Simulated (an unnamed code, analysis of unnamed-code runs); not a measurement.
# K2TiF6 (P-3m1):Al_Ti (−1), core-level shifts

Aim: core-level binding energies of the atoms next to Al_Ti in K2TiF6 (P-3m1), against far atoms. Model: a cell of 54 host atoms with 1 Ti taken out and 1 Al put in, relaxed beforehand.

Calculated with the unnamed code; plane-wave PAW DFT, r2SCAN; single point of a charged defect supercell with a full core hole on one atom; PAW set soft_1.

### 1. Starting point

The cell holds 54 atoms: 12 K, 5 Ti, 36 F and 1 Al. Cell: a = 9.876 Å, b = 9.876 Å, c = 9.207 Å, α = 90.0°, β = 90.0°, γ = 120.0°. It derives from K2TiF6 (space group P-3m1). Nearest the centre at fractional (0.333, 0.667, 0.500): Al35 at 0.01 Å, F49 at 1.82 Å, F47 at 1.82 Å, F53 at 1.82 Å, F14 at 1.83 Å, F16 at 1.83 Å, F11 at 1.83 Å, K32 at 3.38 Å. The cell carries charge −1.

The cell's shortest repeat is 9.2 Å.

### 2. A core hole on one atom

The cell is charged (−1), so each hole is a run of its own, at one more unit of charge.

The input, core.qm1.K_a/input.yaml:

```yaml
crystal:
  lattice:
    - [8.55307385, 4.93811949, 0.0]
    - [-8.55307385, 4.93811949, 0.0]
    - [0.0, 0.0, 9.20712616]
  atoms:
    - { symbol: K, position: [0.01630689257, 0.66661442758, 0.35899989002] }
    - { symbol: K, position: [0.33337184191, 0.34945312737, 0.35903554488] }
    - { symbol: K, position: [0.65036269496, -0.01638620958, 0.35909333772] }
    - { symbol: K, position: [0.00306806694, 0.3362819905, 0.15705920044] }
    - { symbol: K, position: [0.33337568749, -0.0031813125, 0.15705704537] }
    - { symbol: K_a, position: [0.66365309901, 0.66645724164, 0.15706784958] }
    - { symbol: Ti, position: [9.438606e-05, -5.762521e-05, -0.00091922739] }
    - { symbol: Ti, position: [0.33338724875, 0.66660024899, -0.00118087548] }
    - { symbol: Ti, position: [0.66663661516, 0.33310220047, -0.0008705219] }
    - { symbol: F, position: [0.1580769656, 0.00092732682, 0.38583164819] }
    - { symbol: F, position: [0.48680136213, 0.6666189884, 0.38868124055] }
    - { symbol: F, position: [0.82381594985, 0.33262064002, 0.38607989728] }
    - { symbol: F, position: [-0.00086884342, 0.15678505288, 0.38573383663] }
    - { symbol: F, position: [0.33325604202, 0.8198578008, 0.38869681709] }
    - { symbol: F, position: [0.6672105412, 0.49083041766, 0.38587238769] }
    - { symbol: F, position: [0.17999539145, 0.51306400915, 0.38871409396] }
    - { symbol: F, position: [0.50894144631, 0.17610666105, 0.38594354689] }
    - { symbol: F, position: [0.84329663979, 0.84187208129, 0.38570032599] }
    - { symbol: F, position: [0.15722480738, 0.15768843858, 0.11265250746] }
    - { symbol: F, position: [0.49168219919, 0.82498922253, 0.11065789034] }
    - { symbol: F, position: [0.82420542487, 0.49040282807, 0.11277994591] }
    - { symbol: F, position: [0.17501149108, 0.66645090795, 0.11074089276] }
    - { symbol: F, position: [0.50930124767, 0.33325457414, 0.11277732444] }
    - { symbol: F, position: [0.84241395629, -0.0007277925, 0.112796438] }
    - { symbol: F, position: [0.0008360421, 0.84284142113, 0.11267517349] }
    - { symbol: F, position: [0.33351869128, 0.50830167257, 0.11061049252] }
    - { symbol: F, position: [0.66643265004, 0.17561782818, 0.1128288118] }
    - { symbol: K, position: [0.00296961026, 0.66657806505, 0.8410758754] }
    - { symbol: K, position: [0.33341682775, 0.33630949727, 0.84084527666] }
    - { symbol: K, position: [0.66386477349, -0.00318616904, 0.8408685128] }
    - { symbol: K, position: [0.01626000539, 0.34954334059, 0.63883734577] }
    - { symbol: K, position: [0.33327777233, -0.01650446559, 0.63902010668] }
    - { symbol: K, position: [0.65044283425, 0.66651927031, 0.63877642582] }
    - { symbol: Ti, position: [8.864256e-05, -0.00012753301, 0.49892550024] }
    - { symbol: Al, position: [0.33334887705, 0.66651353054, 0.49888087793] }
    - { symbol: Ti, position: [0.666611106, 0.33318118267, 0.49916168085] }
    - { symbol: F, position: [0.15734168028, -0.00024641136, 0.88532642125] }
    - { symbol: F, position: [0.49177329455, 0.66673405235, 0.88693453757] }
    - { symbol: F, position: [0.82435538031, 0.33372471315, 0.88548763633] }
    - { symbol: F, position: [0.00016062342, 0.15741002706, 0.88545270764] }
    - { symbol: F, position: [0.33319476972, 0.82486907038, 0.88701741871] }
    - { symbol: F, position: [0.66603493496, 0.49030176031, 0.8855993323] }
    - { symbol: F, position: [0.17510729609, 0.50824265994, 0.88695656041] }
    - { symbol: F, position: [0.509586268, 0.17541275696, 0.88544973726] }
    - { symbol: F, position: [0.84251463153, 0.84258044275, 0.88549250999] }
    - { symbol: F, position: [0.1576088939, 0.15702048938, 0.61221577424] }
    - { symbol: F, position: [0.48671233268, 0.8199587111, 0.60904661827] }
    - { symbol: F, position: [0.82345840165, 0.49112926856, 0.61237606649] }
    - { symbol: F, position: [0.17988292079, 0.66639481975, 0.60905478288] }
    - { symbol: F, position: [0.50870516811, 0.33227642324, 0.61230226938] }
    - { symbol: F, position: [0.84280163056, 0.00031850366, 0.61195892358] }
    - { symbol: F, position: [-0.00042066438, 0.84225830641, 0.61221966204] }
    - { symbol: F, position: [0.33348406651, 0.51317837538, 0.60904777722] }
    - { symbol: F, position: [0.66753454336, 0.17622740222, 0.6123385175] }
basis:
  ecutwfc: 500
  xc_grid: 2
hamiltonian:
  xc: r2scan
  pseudopotentials: { kind: paw, core_hole: { K_a: "2p" }, paw: { folder: soft_1 } }
kpoints:
  mp_grid: { grid: [1, 1, 1] }
magnetization:
  spin_polarized: true
  initial_magnetization: 0
  spin_locking: { lock_magnetization: hard }
scf:
  occupations: { method: fermi_dirac, width: 0.01 }
  max_iter: 60
output: {}
```

On the command line:

```bash
$ dft run input.yaml --threads 4 --pin off --max-ram 11304MiB --backend cpu --events-out ev --progress --plain --runs-dir out
```

Numbers of over 12 decimals in the logs are rounded to 6 here.

Output:

```text
[... repeated set-up lines and file paths are left out, and long positions are rounded to six places ...]
Engine: dft, aarch64-unknown-linux-gnu
Pseudopotentials: kind: paw
Pseudopotential: K, paw, valence charge 9, recommended cutoff 500 eV (meta_gga), soft_1/K.paw
Pseudopotential: K_a, paw, valence charge 10, recommended cutoff 500 eV (meta_gga), soft_1/K.paw, 2p core hole on 1 atom (core spin parallel to the valence's): core energy change +446.002172 eV an atom, in the total energy; [...]
Pseudopotential: Ti, paw, valence charge 12, recommended cutoff 500 eV (meta_gga), soft_1/Ti.paw
Pseudopotential: F, paw, valence charge 7, recommended cutoff 500 eV (meta_gga), soft_1/F.paw
Pseudopotential: Al, paw, valence charge 3, recommended cutoff 500 eV (meta_gga), soft_1/Al.paw
Several datasets of one element share the cell: K, K_a
Functional definition: r2SCAN
  parameter k0 = 0.174
  parameter k1 = 0.065
  parameter a1 = 4.9479
  exchange = r2scan_x(k0 = k0, k1 = k1, a1 = a1)
  correlation = r2scan_c
Crystal: 54 atoms, lattice volume = 777.746 Å³
Basis set: ecut = 500 eV, 19761 PW (Γ), exchange–correlation on 150×150×144 points (8 copies of the dense FFT grid, shifted against one another)
Bands: 266, of which v1, the nominal top of the filled ones, is band 212 counted from 1 (211 counted from 0)
Symmetry: 1 space group operations
Space group: P1 (ITA 1), of the structure as read, at distance tolerance 9.2e-5 Å
k-points: 1
Non-local potential: K, projectors of the file, l = 0: 3, l = 1: 2, l = 2: 2
Non-local potential: K_a, projectors of the file, l = 0: 3, l = 1: 2, l = 2: 2
Non-local potential: Ti, projectors of the file, l = 0: 3, l = 1: 2, l = 2: 3, l = 3: 1
Non-local potential: F, projectors of the file, l = 0: 2, l = 1: 2, l = 2: 1
Non-local potential: Al, projectors of the file, l = 0: 2, l = 1: 2, l = 2: 1
PAW form: soft (Blöchl's): semilocal exchange-correlation on the pseudo side does not see the compensation charge
PAW frozen core: K, regenerated for the run's functional (the file was generated under x = pbe(κ = 0.804, μ = 0.219515), c = pbe(β = 0.066725))
PAW frozen core: K_a, regenerated for the run's functional (the file was generated under x = pbe(κ = 0.804, μ = 0.219515), c = pbe(β = 0.066725))
PAW frozen core: Ti, regenerated for the run's functional (the file was generated under x = pbe(κ = 0.804, μ = 0.219515), c = pbe(β = 0.066725))
PAW frozen core: F, regenerated for the run's functional (the file was generated under x = pbe(κ = 0.804, μ = 0.219515), c = pbe(β = 0.066725))
PAW frozen core: Al, regenerated for the run's functional (the file was generated under x = pbe(κ = 0.804, μ = 0.219515), c = pbe(β = 0.066725))
PAW one-centre angular grid: K, 302 points (default); XC on 160 Gauss nodes
PAW one-centre angular grid: K_a, 302 points (default); XC on its mesh's 2571 points in the sphere
PAW one-centre angular grid: Ti, 590 points (default); XC on 160 Gauss nodes
PAW one-centre angular grid: F, 302 points (default); XC on 160 Gauss nodes
PAW one-centre angular grid: Al, 302 points (default); XC on 160 Gauss nodes
Initial density: superposition of atomic densities (chi_scale 0.1, normalization cell, long waves kept (reshape's long-wave potential 0.11 eV rms))
Initial wavefunctions: pseudopotential atomic-orbital guess
Functional: x = r2scan, c = r2scan; τ floored in thin density (d = 2e-4 eV/Å³)
SCF iter   1: F=—  HF=-60540.131538 eV  |F-HF|=—  |Δ(HF+E_count)|=         —  Δρ=5.32e-2 (↑5.32e-2 ↓5.32e-2)  dr2=8.91e1  dr2_τ=5.11e-1  dr2_m=1.22e-9  M=0.000 μB ∫|m|=0.000 μB  β_m=0.30  ethr=3.10e-3  ⟨swp⟩=7.0  Hψ=2228  notcnv=0  defer=46
preconditioner: auto → Resta (q_TF=auto, 2.466 Å⁻¹)  ε∞=4.1  [insulator: Δε(μ)=1.822 eV  Ē_g=14.159 eV  σ=0.010 eV  W_gap=1.00  n_scr=198 (ndim 8)  ℏωp=25.1 eV  f_vac=0.001  D(μ)=0.00/eV (n_scr^D=0)  ε∞_Penn≈4.1]
spin=Collinear: Resta preconditioning applied to the charge; magnetization (m = ρ↑ − ρ↓) channel mixes plain (no charge-response kernel on spin).
SCF iter   2: F=—  HF=-60522.335790 eV  |F-HF|=—  |Δ(HF+E_count)|=    1.78e1  Δρ=2.15e-2 (↑2.15e-2 ↓2.13e-2)  dr2=2.30e1  dr2_τ=3.12e-1  dr2_m=1.43e-3  M=0.000 μB ∫|m|=0.056 μB  β_m=0.37  ethr=3.10e-3  ⟨swp⟩=2.5  Hψ=1023  notcnv=0  defer=98
SCF iter   3: F=—  HF=-60516.867299 eV  |F-HF|=—  |Δ(HF+E_count)|=    5.47e0  Δρ=1.18e-2 (↑1.18e-2 ↓1.18e-2)  dr2=8.62e0  dr2_τ=4.78e-2  dr2_m=4.15e-4  M=0.000 μB ∫|m|=0.049 μB  β_m=0.56  ethr=3.10e-3  ⟨swp⟩=4.0  Hψ=1541  notcnv=0  defer=71
SCF iter   4: F=—  HF=-60513.765958 eV  |F-HF|=—  |Δ(HF+E_count)|=    3.10e0  Δρ=4.51e-3 (↑4.51e-3 ↓4.49e-3)  dr2=7.66e-1  dr2_τ=1.27e-2  dr2_m=9.92e-6  M=0.000 μB ∫|m|=0.065 μB  β_m=0.72  ethr=2.03e-3  ⟨swp⟩=3.5  Hψ=948  notcnv=0  defer=71
SCF iter   5: F=—  HF=-60513.672736 eV  |F-HF|=—  |Δ(HF+E_count)|=   9.32e-2  Δρ=2.28e-3 (↑2.27e-3 ↓2.28e-3)  dr2=1.32e-1  dr2_τ=3.21e-3  dr2_m=3.32e-6  M=0.000 μB ∫|m|=0.056 μB  β_m=0.72  ethr=1.81e-4  ⟨swp⟩=2.0  Hψ=972  notcnv=0  defer=78
SCF iter   6: F=—  HF=-60513.672061 eV  |F-HF|=—  |Δ(HF+E_count)|=   6.75e-4  Δρ=6.94e-4 (↑6.85e-4 ↓6.94e-4)  dr2=1.38e-2  dr2_τ=3.41e-4  dr2_m=1.36e-6  M=0.000 μB ∫|m|=0.055 μB  β_m=0.74  ethr=3.11e-5  ⟨swp⟩=2.0  Hψ=838  notcnv=0  defer=78
SCF iter   7: F=—  HF=-60513.675615 eV  |F-HF|=—  |Δ(HF+E_count)|=   3.55e-3  Δρ=3.34e-4 (↑3.34e-4 ↓3.32e-4)  dr2=3.46e-3  dr2_τ=6.57e-5  dr2_m=2.32e-7  M=0.000 μB ∫|m|=0.054 μB  β_m=0.78  ethr=3.24e-6  ⟨swp⟩=2.0  Hψ=996  notcnv=0  defer=78
SCF iter   8: F=—  HF=-60513.676102 eV  |F-HF|=—  |Δ(HF+E_count)|=   4.87e-4  Δρ=1.86e-4 (↑1.86e-4 ↓1.86e-4)  dr2=1.03e-3  dr2_τ=1.86e-5  dr2_m=1.24e-8  M=0.000 μB ∫|m|=0.054 μB  β_m=0.71  ethr=8.17e-7  ⟨swp⟩=2.0  Hψ=886  notcnv=0  defer=78
SCF iter   9: F=—  HF=-60513.675964 eV  |F-HF|=—  |Δ(HF+E_count)|=   1.38e-4  Δρ=5.50e-5 (↑5.48e-5 ↓5.50e-5)  dr2=1.12e-4  dr2_τ=1.96e-6  dr2_m=4.39e-9  M=0.000 μB ∫|m|=0.053 μB  β_m=0.73  ethr=2.43e-7  ⟨swp⟩=2.0  Hψ=820  notcnv=0  defer=78
SCF iter  10: F=—  HF=-60513.675970 eV  |F-HF|=—  |Δ(HF+E_count)|=   5.95e-6  Δρ=2.91e-5 (↑2.91e-5 ↓2.91e-5)  dr2=2.84e-5  dr2_τ=5.36e-7  dr2_m=1.17e-9  M=0.000 μB ∫|m|=0.053 μB  β_m=0.75  ethr=2.63e-8  ⟨swp⟩=2.0  Hψ=812  notcnv=0  defer=78
SCF iter  11: F=—  HF=-60513.677680 eV  |F-HF|=—  |Δ(HF+E_count)|=   1.71e-3  Δρ=8.82e-6 (↑8.75e-6 ↓8.82e-6)  dr2=3.32e-6  dr2_τ=4.55e-8  dr2_m=1.73e-10  M=0.000 μB ∫|m|=0.053 μB  β_m=0.80  ethr=6.69e-9  ⟨swp⟩=2.0  Hψ=866  notcnv=0  defer=78
SCF iter  12: F=—  HF=-60513.677680 eV  |F-HF|=—  |Δ(HF+E_count)|=   7.62e-8  Δρ=4.14e-6 (↑4.14e-6 ↓4.13e-6)  dr2=5.29e-7  dr2_τ=7.88e-9  dr2_m=1.88e-11  M=0.000 μB ∫|m|=0.053 μB  β_m=0.79  ethr=7.82e-10  ⟨swp⟩=2.0  Hψ=868  notcnv=0  defer=78
SCF iter  13: F=—  HF=-60513.677680 eV  |F-HF|=—  |Δ(HF+E_count)|=   6.53e-8  Δρ=1.80e-6 (↑1.80e-6 ↓1.79e-6)  dr2=1.06e-7  dr2_τ=1.55e-9  dr2_m=4.97e-12  M=0.000 μB ∫|m|=0.053 μB  β_m=0.81  ethr=2.36e-11  ⟨swp⟩=3.0  Hψ=1180  notcnv=0
SCF iter  14: F=-60513.677680 eV  HF=-60513.677680 eV  |F-HF|=1.07e-8  |Δ(HF+E_count)|=   2.90e-9  Δρ=8.34e-7 (↑8.29e-7 ↓8.34e-7)  dr2=2.01e-8  dr2_τ=3.01e-10  dr2_m=4.45e-13  M=0.000 μB ∫|m|=0.053 μB  ethr=2.36e-11  ⟨swp⟩=2.0  Hψ=956  notcnv=0
SCF 1 converged in 14 iterations: F = -60513.677680 eV  dr2 = 2.01e-8
  greatest PAW one-centre occupation: 1.000 electrons in one spin orbital (limit 2), on the Ti atom at site 7 (counted from 0), in its partial waves of l = 0
SCF converged after 14 iterations
Stability checked in part: among states of this total moment the steps that led to this state did not find it unstable. No probe was made; neither looks for a lower state of another moment (fixed_total_moment; see scf.lower_state_search)
Magnetization: 0.0000 μB (212.0000 up, 212.0000 down)
Absolute magnetization: 0.0544 μB (∫|ρ↑−ρ↓|, with the PAW one-centre terms)
Spin contamination: 0.0003 ħ² per cell (⟨S²⟩ above its minimum at these occupations)
Per-site moments (μB) at R_I (Å): [(2.3566651994004013e-6, 1.124117), (5.313875999210975e-6, 1.124236), (5.3043700443046224e-6, 1.124224), [... 51 left out ...]
Free energy (F): -60513.677680 eV
Harris-Foulkes:  -60513.677680 eV  (|F-HF|=1.07e-8)
Internal energy: -60513.677680 eV  (E = F + TS)
E sigma→0 (E₀):  -60513.677680 eV
Fermi energy:    4.333984 (↑ 4.333602, ↓ 4.334400) eV
--- Per-component energies (eV) ---
  E_band       = -4217.838843
  E_kinetic    = 11680.820803
  E_local      = -35615.717468  (includes V_loc(G=0)·N_el)
  E_nonlocal   = 3573.835096
  E_hartree    = 13381.126196
  E_xc         = -4985.752074
  E_vxc        = -7163.888044  (∫ρ·V_xc dr)
  E_paw        = -22588.868340  (= ΣΔE_a)
  E_vpaw       = -3947.429765  (= ΣTr[D̂ρ^β])
  E_aug_tail   = 0.010078  (compensation charges beyond the density's cutoff)
  E_vtau       = 492.269325  (kinetic-family band-sum trace: ∫τ·v_τ [+ j·A + Jᵃ·Aᵃ] dr)
  E_ewald      = -26400.518616
  E_core_change = 441.386643  (= ΣΔE_core)
  E_smearing   = -0.000000  (= −TS)
  E_closure    = -0.000000  (closes the sum)
  Σ components = -60513.677680   (vs F -60513.677680, Δ=0.00e0)
```

It took 33 s on 4 threads of Arm Neoverse V1, shared host; peak memory 2 GiB; 2.1 min of CPU time.

### 3. The other atoms

The same input with the label on another atom. Differences of total energies between atoms of one element are shifts of the binding energy; the hole's own image term cancels, but its interaction with the images of the charged defect depends on where it sits, and is left in.

| atom | shell | distance (Å) | shift from the farthest atom (eV) | time |
| --- | --- | --- | --- | --- |
| F49 | 1s | 1.82 | -0.73 | 30 s |
| F43 | 1s | 3.89 | -0.00 | 31 s |
| F23 | 1s | 5.68 | +0.00 | 31 s |
| K32 | 2p | 3.38 | -0.21 | 32 s |
| K30 | 2p | 4.53 | -0.00 | 32 s |
| K6 | 2p | 4.54 | +0.00 | 33 s |

### 4. What came out

- shift of F 1s on F49, 1.8 Å from the centre: -0.73 eV
- shift of K 2p on K32, 3.4 Å from the centre: -0.21 eV
- shift of F 1s on F43, 3.9 Å from the centre: -0.00 eV
- shift of K 2p on K30, 4.5 Å from the centre: -0.00 eV

What this shows: The largest shift is -0.73 eV, on F49: a lower binding energy, as for an atom that has gained charge or whose hole is screened by the defect's electrons. Total-energy differences hold the final-state screening. The far atom is only some ångströms off, so it stands for the bulk roughly; holes see their images. What this leaves open: sampling at the zone centre alone can move energies of charged and open-shell states by tenths of an eV or more in cells of this size; r2SCAN makes the gap too small and tends to spread out bound carriers.

[Logs are printed without paths, hosts, clocks, repeated set-up lines and the standing remarks that a program may print on its own settings, such as how far it seeks lower states.]

[Hosts, paths, dates, database ids (printed as entryN), source tags and the programs' standing remarks are cut or masked in the printed files.]

[For some hosts the program warned that the k-mesh of the response run may be too coarse for force constants and the static dielectric constant; such warnings are not shown here.]
